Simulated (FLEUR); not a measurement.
# MnCuO2 (Crednerite): parallel and opposed starts

Aim: find out whether MnCuO2 (Crednerite) carries moments, and which collinear order costs least.

Program: FLEUR MaX-R8.1. Level of theory: PBE with U = 6 eV on Cu d and U = 4 eV on Mn d; all-electron FLAPW, Dirac cores, scalar-relativistic bands. Results are calculated unless marked as measured.

This is a report of a sequence of runs, with most program output left out.

The database entry behind the starting cell differs from later determinations by our own check (a about 1 % short, old inner coordinates), so it need not match the best structure at ambient conditions.

## 1. Set-up

Symmetry: C2/m, No. 12, monoclinic system. The conventional cell has a = 5.530 Å, b = 2.884 Å, c = 5.898 Å, α = 90.00°, β = 104.60°, γ = 90.00°. Nearest to Mn lie 6 O at 1.79 to 2.24 Å. Nearest to Cu lie 2 O at 2.04 Å. Nearest to O lie 3 Mn at 1.79 to 2.24 Å and 1 Cu at 2.04 Å. Farther neighbours and most contacts between anions are not listed.

Structure file:

```xyz
4
Lattice="2.7650 -1.4420 0.0000 2.7650 1.4420 0.0000 -1.4867 0.0000 5.7075" Properties=species:S:1:pos:R:3 pbc="T T T"
Mn    0.0000    0.0000    0.0000
Cu    2.0216    0.0000    2.8538
O     2.0879    0.0000    0.8162
O     1.9554    0.0000    4.8914
```

## 2. Order 1, typed as ferro ++

The parallel start comes first: it shows whether parallel moments hold. A Hubbard U acts on the open shell, since semilocal functionals spread its electrons too much.

inpgen writes inp.xml from crystal.txt; cutoffs, mixing, functional, smearing and local orbitals are then set in the file. The k list default-1 (kpts.xml, not shown) is a Γ-centred 10×10×4 mesh; where the ranks do not divide the number of points, some are split in two of half the weight. The seed on Cu dies away in this run, so the pattern is judged on the other seeded atoms.

inp.xml

```
<?xml version="1.0" encoding="UTF-8" standalone="no"?>
<fleurInput fleurInputVersion="0.39">
   <comment>
      MnCuO2
   </comment>
   <calculationSetup>
      <cutoffs Kmax="4.4" Gmax="13.2" GmaxXC="13.2" numbands="0"/>
      <scfLoop itmax="120" minDistance="0.0001" maxIterBroyd="15" imix="Anderson" alpha="0.05" precondParam="0.0" spinf="2.0" sdNocoIR="T"/>
      <coreElectrons ctail="T" frcor="F" kcrel="0" coretail_lmax="0"/>
      <xcFunctional name="pbe" relativisticCorrections="F"/>
      <magnetism jspins="2"/>
      <soc l_soc="F" theta="0.0" phi="0.0" spav="F"/>
      <expertModes spex="0" secvar="F"/>
      <geometryOptimization l_f="F" forcealpha="1.0" forcemix="BFGS" epsdisp="0.00001" epsforce="0.00001"/>
      <ldaU l_linMix="F" mixParam="0.05" spinf="1.0"/>
   </calculationSetup>
   <cell>
      <bzIntegration valenceElectrons="38.0" mode="hist" fermiSmearingEnergy="0.00183747">
         <kPointListSelection listName="default-1"/>
         <xi:include xmlns:xi="http://www.w3.org/2001/XInclude" href="kpts.xml"> </xi:include>
      </bzIntegration>
      <xi:include xmlns:xi="http://www.w3.org/2001/XInclude" href="sym.xml"> </xi:include>
      <bulkLattice scale="1.0">
         <bravaisMatrix>
            <row-1>    5.2250927345190004    -2.7249850716731996     0.0000000000000000</row-1>
            <row-2>    5.2250927345190004     2.7249850716731996     0.0000000000000000</row-2>
            <row-3>   -2.8094654196139293     0.0000000000000000    10.7857038621951915</row-3>
         </bravaisMatrix>
      </bulkLattice>
   </cell>
   <atomSpecies>
      <species name="Manganese 4.501" element="Mn" atomicNumber="25">
         <mtSphere radius="2.11" gridPoints="697" logIncrement="0.017"/>
         <atomicCutoffs lmax="8" lnonsphr="6"/>
         <electronConfig flipSpins="F">
            <coreConfig>(1s1/2) (2s1/2) (2p1/2) (2p3/2)</coreConfig>
            <valenceConfig>(3s1/2) (3p1/2) (3p3/2) (4s1/2) (3d3/2) (3d5/2)</valenceConfig>
            <stateOccupation state="(3d3/2)" spinUp="1.7505" spinDown="0.2495"/>
            <stateOccupation state="(3d5/2)" spinUp="3.0" spinDown="0.0"/>
         </electronConfig>
         <energyParameters s="4" p="4" d="3" f="4"/>
         <ldaU l="2" U="4.0" J="0.0" l_amf="F"/>
         <lo type="SCLO" l="0" n="3" eDeriv="0"/>
         <lo type="SCLO" l="1" n="3" eDeriv="0"/>
      </species>
      <species name="Copper (Cu1.000" element="Cu" atomicNumber="29">
         <mtSphere radius="2.57" gridPoints="849" logIncrement="0.015"/>
         <atomicCutoffs lmax="10" lnonsphr="8"/>
         <electronConfig flipSpins="F">
            <coreConfig>(1s1/2) (2s1/2) (2p1/2) (2p3/2) (3s1/2) (3p1/2) (3p3/2)</coreConfig>
            <valenceConfig>(4s1/2) (3d3/2) (3d5/2)</valenceConfig>
            <stateOccupation state="(4s1/2)" spinUp="1.0" spinDown="0.0"/>
         </electronConfig>
         <energyParameters s="4" p="4" d="3" f="4"/>
         <ldaU l="2" U="6.0" J="0.0" l_amf="F"/>
      </species>
      <species name="Oxygen (O)" element="O" atomicNumber="8">
         <mtSphere radius="1.19" gridPoints="395" logIncrement="0.026"/>
         <atomicCutoffs lmax="6" lnonsphr="4"/>
         <electronConfig flipSpins="F">
            <coreConfig>(1s1/2)</coreConfig>
            <valenceConfig>(2s1/2) (2p1/2) (2p3/2)</valenceConfig>
            <stateOccupation state="(2p1/2)" spinUp="0.666667" spinDown="0.666667"/>
            <stateOccupation state="(2p3/2)" spinUp="1.333333" spinDown="1.333333"/>
         </electronConfig>
         <energyParameters s="2" p="2" d="3" f="4"/>
      </species>
   </atomSpecies>
   <atomGroups>
      <atomGroup species="Manganese 4.501">
         <relPos label="                   1">.0000000000 .0000000000 .0000000000</relPos>
         <force calculate="T" relaxXYZ="TTT"/>
      </atomGroup>
      <atomGroup species="Copper (Cu1.000">
         <relPos label="                   2">1.000/2.000 1.000/2.000 1.000/2.000</relPos>
         <force calculate="T" relaxXYZ="TTT"/>
      </atomGroup>
      <atomGroup species="Oxygen (O)">
         <relPos label="                   3">.4160000000 .4160000000 .1430000000</relPos>
         <relPos label="                   4">-.4160000000 -.4160000000 -.1430000000</relPos>
         <force calculate="T" relaxXYZ="TTT"/>
      </atomGroup>
   </atomGroups>
   <output dos="F" band="F" slice="F">
      <bandDOS minEnergy="-.5*Htr" maxEnergy="0.5*Htr" sigma="0.015" storeEVData="T"/>
      <plotting iplot="0" polar="F">
         <plot TwoD="T" vec1="  1.0  0.0  0.0" vec2="  0.0  1.0  0.0" vec3="  0.0  0.0  1.0" zero="  0.0  0.0  0.0" file="plot"/>
      </plotting>
      <moessbauerParams electricFieldGradient="F" isomerShift="F" coreHyperfine="F" valenceHyperfine="F"/>
   </output>
</fleurInput>
```

crystal.txt

```
MnCuO2
&input film=F cartesian=F /
2.76500000000  -1.44200000000  0.00000000000
2.76500000000  1.44200000000  0.00000000000
-1.48670507490  0.00000000000  5.70754868750
1.8897261246
1.0 1.0 1.0

4
25 0.00000000000  0.00000000000  0.00000000000 : 4.501
29 0.50000000000  0.50000000000  0.50000000000 : 1.000
8 0.41600000000  0.41600000000  0.14300000000
8 0.58400000000  0.58400000000  0.85700000000

&kpt div1=10 div2=10 div3=4 gamma=T /
```

The run is started by

```sh
$ OMP_NUM_THREADS=1 inpgen -f crystal.txt > inpgen.log  # inp.xml is then edited as shown
$ OMP_NUM_THREADS=1 mpirun -n 4 fleur_MPI > fleur.log
```

The job ended after 2.4 min (4 MPI ranks of Arm Neoverse V1, shared host; peak memory 0.37 GiB).

Spin moment in the muffin-tin sphere by atom:

```tsv
atom	spin moment in the muffin-tin sphere (μB)
Mn1	3.63
Cu2	0.05
O3	0.04
O4	0.04
```

Numbers from this step:

| Quantity | Value |
| --- | --- |
| free energy | -80653.4456 eV |
| program's band gap on this mesh (in a metal only a level spacing) | 0.04153 eV |
| magnetization | 3.989 μB |
| final state | ferromagnetic |

After 27 cycles the largest moment stands at 3.63 μB.

## 3. Run 2 (antiferro q=(0,0,1/2) +-+-)

An opposed order shows whether neighbours prefer unlike signs.

The cell is doubled to 8 atoms to hold this order. The mesh is halved along the doubled vector, so that both cells sample the same points. The k list default-1 (kpts.xml, not shown) is a Γ-centred 10×10×2 mesh. The seed on Cu dies away in this run, so the pattern is judged on the other seeded atoms.

inp.xml: that of step 2 with these lines changed.

```diff
@@ -17,3 +17,3 @@
    <cell>
-      <bzIntegration valenceElectrons="38.0" mode="hist" fermiSmearingEnergy="0.00183747">
+      <bzIntegration valenceElectrons="76.0" mode="hist" fermiSmearingEnergy="0.00183747">
          <kPointListSelection listName="default-1"/>
@@ -26,3 +26,3 @@
             <row-2>    5.2250927345190004     2.7249850716731996     0.0000000000000000</row-2>
-            <row-3>   -2.8094654196139293     0.0000000000000000    10.7857038621951915</row-3>
+            <row-3>   -5.6189308392278585     0.0000000000000000    21.5714077243903830</row-3>
          </bravaisMatrix>
@@ -45,2 +45,16 @@
       </species>
+      <species name="Manganese -4.501" element="Mn" atomicNumber="25">
+         <mtSphere radius="2.11" gridPoints="697" logIncrement="0.017"/>
+         <atomicCutoffs lmax="8" lnonsphr="6"/>
+         <electronConfig flipSpins="F">
+            <coreConfig>(1s1/2) (2s1/2) (2p1/2) (2p3/2)</coreConfig>
+            <valenceConfig>(3s1/2) (3p1/2) (3p3/2) (4s1/2) (3d3/2) (3d5/2)</valenceConfig>
+            <stateOccupation state="(3d3/2)" spinUp="0.2495" spinDown="1.7505"/>
+            <stateOccupation state="(3d5/2)" spinUp="0.0" spinDown="3.0"/>
+         </electronConfig>
+         <energyParameters s="4" p="4" d="3" f="4"/>
+         <ldaU l="2" U="4.0" J="0.0" l_amf="F"/>
+         <lo type="SCLO" l="0" n="3" eDeriv="0"/>
+         <lo type="SCLO" l="1" n="3" eDeriv="0"/>
+      </species>
       <species name="Copper (Cu1.000" element="Cu" atomicNumber="29">
@@ -52,2 +66,13 @@
             <stateOccupation state="(4s1/2)" spinUp="1.0" spinDown="0.0"/>
+         </electronConfig>
+         <energyParameters s="4" p="4" d="3" f="4"/>
+         <ldaU l="2" U="6.0" J="0.0" l_amf="F"/>
+      </species>
+      <species name="Copper (Cu-1.000" element="Cu" atomicNumber="29">
+         <mtSphere radius="2.57" gridPoints="849" logIncrement="0.015"/>
+         <atomicCutoffs lmax="10" lnonsphr="8"/>
+         <electronConfig flipSpins="F">
+            <coreConfig>(1s1/2) (2s1/2) (2p1/2) (2p3/2) (3s1/2) (3p1/2) (3p3/2)</coreConfig>
+            <valenceConfig>(4s1/2) (3d3/2) (3d5/2)</valenceConfig>
+            <stateOccupation state="(4s1/2)" spinUp="0.0" spinDown="1.0"/>
          </electronConfig>
@@ -73,4 +98,12 @@
       </atomGroup>
+      <atomGroup species="Manganese -4.501">
+         <relPos label="                   2">.0000000000 .0000000000 1.000/2.000</relPos>
+         <force calculate="T" relaxXYZ="TTT"/>
+      </atomGroup>
       <atomGroup species="Copper (Cu1.000">
-         <relPos label="                   2">1.000/2.000 1.000/2.000 1.000/2.000</relPos>
+         <relPos label="                   3">1.000/2.000 1.000/2.000 1.000/4.000</relPos>
+         <force calculate="T" relaxXYZ="TTT"/>
+      </atomGroup>
+      <atomGroup species="Copper (Cu-1.000">
+         <relPos label="                   4">1.000/2.000 1.000/2.000 -1.000/4.000</relPos>
          <force calculate="T" relaxXYZ="TTT"/>
@@ -78,4 +111,15 @@
       <atomGroup species="Oxygen (O)">
-         <relPos label="                   3">.4160000000 .4160000000 .1430000000</relPos>
-         <relPos label="                   4">-.4160000000 -.4160000000 -.1430000000</relPos>
+         <relPos label="                   5">.4160000000 .4160000000 .0715000000</relPos>
+         <force calculate="T" relaxXYZ="TTT"/>
+      </atomGroup>
+      <atomGroup species="Oxygen (O)">
+         <relPos label="                   6">.4160000000 .4160000000 -.4285000000</relPos>
+         <force calculate="T" relaxXYZ="TTT"/>
+      </atomGroup>
+      <atomGroup species="Oxygen (O)">
+         <relPos label="                   7">-.4160000000 -.4160000000 .4285000000</relPos>
+         <force calculate="T" relaxXYZ="TTT"/>
+      </atomGroup>
+      <atomGroup species="Oxygen (O)">
+         <relPos label="                   8">-.4160000000 -.4160000000 -.0715000000</relPos>
          <force calculate="T" relaxXYZ="TTT"/>
```

crystal.txt

```
MnCuO2
&input film=F cartesian=F /
2.76500000000  -1.44200000000  0.00000000000
2.76500000000  1.44200000000  0.00000000000
-2.97341014980  0.00000000000  11.41509737500
1.8897261246
1.0 1.0 1.0

8
25 0.00000000000  0.00000000000  0.00000000000 : 4.501
25 0.00000000000  0.00000000000  0.50000000000 : -4.501
29 0.50000000000  0.50000000000  0.25000000000 : 1.000
29 0.50000000000  0.50000000000  0.75000000000 : -1.000
8 0.41600000000  0.41600000000  0.07150000000
8 0.41600000000  0.41600000000  0.57150000000
8 0.58400000000  0.58400000000  0.42850000000
8 0.58400000000  0.58400000000  0.92850000000

&kpt div1=10 div2=10 div3=2 gamma=T /
```

It took 17 min on 4 MPI ranks; peak memory 1 GiB.

Spin moment in the muffin-tin sphere by atom:

```tsv
atom	spin moment in the muffin-tin sphere (μB)
Mn1	3.63
Mn2	-3.63
Cu3	0.00
Cu4	0.00
O5	0.03
O6	-0.03
O7	-0.03
O8	0.03
```

This step gave:

```
free energy                                                       : -161306.8988 eV
program's band gap on this mesh (in a metal only a level spacing) : 0.1785 eV
magnetization                                                     : 0 μB
final state                                                       : antiferromagnetic
```

It lies 1.91 meV a seeded atom under the first start, and its largest moment is 3.63 μB against 3.63 μB.

## 4. Order 3, typed as antiferro q=(1/2,1/2,0) +--+

Another pattern of signs weighs the neighbour shells otherwise.

The cell is doubled to 8 atoms to hold this order. The mesh is halved along the doubled vector, so that both cells sample the same points. The k list default-1 (kpts.xml, not shown) is a Γ-centred 5×10×4 mesh. The seed on Cu dies away in this run, so the pattern is judged on the other seeded atoms.

inp.xml: that of step 3 with these lines changed.

```diff
@@ -24,5 +24,5 @@
          <bravaisMatrix>
-            <row-1>    5.2250927345190004    -2.7249850716731996     0.0000000000000000</row-1>
-            <row-2>    5.2250927345190004     2.7249850716731996     0.0000000000000000</row-2>
-            <row-3>   -5.6189308392278585     0.0000000000000000    21.5714077243903830</row-3>
+            <row-1>   10.4501854690380007    -5.4499701433463992     0.0000000000000000</row-1>
+            <row-2>   10.4501854690380007     0.0000000000000000     0.0000000000000000</row-2>
+            <row-3>   -2.8094654196139293     0.0000000000000000    10.7857038621951915</row-3>
          </bravaisMatrix>
@@ -59,2 +59,13 @@
       </species>
+      <species name="Copper (Cu-1.000" element="Cu" atomicNumber="29">
+         <mtSphere radius="2.57" gridPoints="849" logIncrement="0.015"/>
+         <atomicCutoffs lmax="10" lnonsphr="8"/>
+         <electronConfig flipSpins="F">
+            <coreConfig>(1s1/2) (2s1/2) (2p1/2) (2p3/2) (3s1/2) (3p1/2) (3p3/2)</coreConfig>
+            <valenceConfig>(4s1/2) (3d3/2) (3d5/2)</valenceConfig>
+            <stateOccupation state="(4s1/2)" spinUp="0.0" spinDown="1.0"/>
+         </electronConfig>
+         <energyParameters s="4" p="4" d="3" f="4"/>
+         <ldaU l="2" U="6.0" J="0.0" l_amf="F"/>
+      </species>
       <species name="Copper (Cu1.000" element="Cu" atomicNumber="29">
@@ -66,13 +77,2 @@
             <stateOccupation state="(4s1/2)" spinUp="1.0" spinDown="0.0"/>
-         </electronConfig>
-         <energyParameters s="4" p="4" d="3" f="4"/>
-         <ldaU l="2" U="6.0" J="0.0" l_amf="F"/>
-      </species>
-      <species name="Copper (Cu-1.000" element="Cu" atomicNumber="29">
-         <mtSphere radius="2.57" gridPoints="849" logIncrement="0.015"/>
-         <atomicCutoffs lmax="10" lnonsphr="8"/>
-         <electronConfig flipSpins="F">
-            <coreConfig>(1s1/2) (2s1/2) (2p1/2) (2p3/2) (3s1/2) (3p1/2) (3p3/2)</coreConfig>
-            <valenceConfig>(4s1/2) (3d3/2) (3d5/2)</valenceConfig>
-            <stateOccupation state="(4s1/2)" spinUp="0.0" spinDown="1.0"/>
          </electronConfig>
@@ -99,3 +99,7 @@
       <atomGroup species="Manganese -4.501">
-         <relPos label="                   2">.0000000000 .0000000000 1.000/2.000</relPos>
+         <relPos label="                   2">1.000/2.000 .0000000000 .0000000000</relPos>
+         <force calculate="T" relaxXYZ="TTT"/>
+      </atomGroup>
+      <atomGroup species="Copper (Cu-1.000">
+         <relPos label="                   3">.0000000000 1.000/2.000 1.000/2.000</relPos>
          <force calculate="T" relaxXYZ="TTT"/>
@@ -103,7 +107,3 @@
       <atomGroup species="Copper (Cu1.000">
-         <relPos label="                   3">1.000/2.000 1.000/2.000 1.000/4.000</relPos>
-         <force calculate="T" relaxXYZ="TTT"/>
-      </atomGroup>
-      <atomGroup species="Copper (Cu-1.000">
-         <relPos label="                   4">1.000/2.000 1.000/2.000 -1.000/4.000</relPos>
+         <relPos label="                   4">1.000/2.000 1.000/2.000 1.000/2.000</relPos>
          <force calculate="T" relaxXYZ="TTT"/>
@@ -111,3 +111,4 @@
       <atomGroup species="Oxygen (O)">
-         <relPos label="                   5">.4160000000 .4160000000 .0715000000</relPos>
+         <relPos label="                   5">.0000000000 .4160000000 .1430000000</relPos>
+         <relPos label="                   7">.0000000000 -.4160000000 -.1430000000</relPos>
          <force calculate="T" relaxXYZ="TTT"/>
@@ -115,11 +116,4 @@
       <atomGroup species="Oxygen (O)">
-         <relPos label="                   6">.4160000000 .4160000000 -.4285000000</relPos>
-         <force calculate="T" relaxXYZ="TTT"/>
-      </atomGroup>
-      <atomGroup species="Oxygen (O)">
-         <relPos label="                   7">-.4160000000 -.4160000000 .4285000000</relPos>
-         <force calculate="T" relaxXYZ="TTT"/>
-      </atomGroup>
-      <atomGroup species="Oxygen (O)">
-         <relPos label="                   8">-.4160000000 -.4160000000 -.0715000000</relPos>
+         <relPos label="                   6">1.000/2.000 .4160000000 .1430000000</relPos>
+         <relPos label="                   8">1.000/2.000 -.4160000000 -.1430000000</relPos>
          <force calculate="T" relaxXYZ="TTT"/>
```

crystal.txt

```
MnCuO2
&input film=F cartesian=F /
5.53000000000  -2.88400000000  0.00000000000
5.53000000000  0.00000000000  0.00000000000
-1.48670507490  0.00000000000  5.70754868750
1.8897261246
1.0 1.0 1.0

8
25 0.00000000000  0.00000000000  0.00000000000 : 4.501
25 0.50000000000  0.00000000000  0.00000000000 : -4.501
29 0.00000000000  0.50000000000  0.50000000000 : -1.000
29 0.50000000000  0.50000000000  0.50000000000 : 1.000
8 0.00000000000  0.41600000000  0.14300000000
8 0.50000000000  0.41600000000  0.14300000000
8 0.00000000000  0.58400000000  0.85700000000
8 0.50000000000  0.58400000000  0.85700000000

&kpt div1=5 div2=10 div3=4 gamma=T /
```

Wall time 13 min (4 MPI ranks); peak memory 0.88 GiB.

Spin moment in the muffin-tin sphere by atom:

```tsv
atom	spin moment in the muffin-tin sphere (μB)
Mn1	3.58
Mn2	-3.58
Cu3	-0.02
Cu4	0.02
O5	0.03
O6	-0.03
O7	0.03
O8	-0.03
```

This step gave:

```yaml
free_energy: -161306.9492 eV
program_s_band_gap_on_this_mesh_in_a_metal_only_a_level_spacing: 0.9389 eV
magnetization: 0 μB
final_state: antiferromagnetic
```

It lies 14.5 meV a seeded atom under the first start, and its largest moment is 3.58 μB against 3.63 μB.

(Part 1 of 2 ends here.)

[Logs and program files are shortened in this print: banners, set-up blocks, solver, clock and traceback lines can be left out without a mark of their own.]

[Logs are printed without paths, hosts, clocks, repeated set-up lines and the standing remarks that a program may print on its own settings, such as how far it seeks lower states.]

[Hosts, paths, dates, database ids (printed as entryN), source tags and the programs' standing remarks are cut or masked in the printed files.]

[Where a cell is said to come from a database of computed structures, the database is the Materials Project.]
